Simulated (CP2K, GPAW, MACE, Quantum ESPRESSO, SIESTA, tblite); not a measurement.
# Predicting plane-wave site energies from tblite GFN1-xTB: a vacancy of O in amorphous ZrO2 at 4.89 g/cm^3 (84 atoms)

Density of this cell: 4.89 g/cm³. The cell holds 84 atoms: 28 Zr and 56 O. Its edges and angles: a = 10.544 Å, b = 10.544 Å, c = 10.544 Å, α = 90.0°, β = 90.0°, γ = 90.0°. 84 atoms (28 Zr, 56 O) placed at random at 4.89 g/cm³, melted at 5000 K for 10 ps at fixed volume with the Morse and Coulomb pair potential with partial charges (Pedone, Malavasi, Menziani, Cormack and Segre, J. Phys. Chem. B 110, 11780 (2006)). Quenched from 5000 K to 300 K at 50 K/ps and fixed volume, held 5 ps, then minimised at fixed cell. Then the atoms were relaxed with MACE MP-0b3 medium in the fixed cell.

Calculated with Quantum ESPRESSO 7.5: PBE; plane waves, SSSP efficiency, 60/480 Ry; k-points Γ. The cheaper level is tblite GFN1-xTB, tight binding with its own dispersion term; k-points Γ. Each row is one cell with a vacancy of O, relaxed with MACE MP-0b3 medium; both levels solve the same cells, and energies are counted from site O62 at each level.

| energy from tblite GFN1-xTB (eV) | energy from plane waves (eV) | site |
| --- | --- | --- |
| 0.000 | 0 | O62 |
| 0.118 | -0.4600 | O59 |
| 0.339 | 0.4798 | O74 |
| 0.383 | ? | ? |
| 0.491 | 0.4407 | O41 |

**Question.** Fit a straight line to the rows given and interpolate to the withheld row.

**Working.**

Take u as the energy from tblite GFN1-xTB and v as that from plane waves.

| u (eV) | v (eV) |
| --- | --- |
| 0 | 0 |
| 0.117825 | -0.460040 |
| 0.338909 | 0.479842 |
| 0.491452 | 0.440703 |

With n = 4: mean u = 0.237046, mean v = 0.115126, Σ(u − ū)² = 0.14550, Σ(u − ū)(v − v̄) = 0.21584. Slope b = 0.21584 / 0.14550 = 1.4834; intercept a = v̄ − b ū = -0.23651.

At the withheld site u = 0.3831, and v = a + b u.

Prediction at 0.383: 0.3318 eV. The run gave -0.2013 eV, so the fit is high by 0.53 eV (265 % of the value).

The slope of 1.5 says that tblite GFN1-xTB compresses the spread of the sites. Taken as it stands, without the line, its value misses the withheld site by 0.58 eV. Among the rows given, the largest miss of the fit is at 0.118, by 0.40 eV (42 % of the range of the table).

Limits: Few sites, one cell. The geometries are those of MACE MP-0b3 medium, not of DFT.

Wall times in the study that this comes from, which may hold more runs than are used here, on shared hosts:

| program | run | level | formula | atoms | k-mesh | hardware | runs | wall time |
| --- | --- | --- | --- | --- | --- | --- | --- | --- |
| Quantum ESPRESSO's pw.x | SCF | PBE | ZrO2 | 84 | 1×1×1 | 4 MPI ranks of Arm Neoverse V2 | 1 | 4.5 min |
| Quantum ESPRESSO's pw.x | SCF | PBE | Zr28O55 | 83 | 1×1×1 | 4 MPI ranks of Arm Neoverse V2 | 5 | 4.8 to 5.6 min each |

[Hosts, paths, dates, database ids (printed as entryN), source tags and the programs' standing remarks are cut or masked in the printed files.]
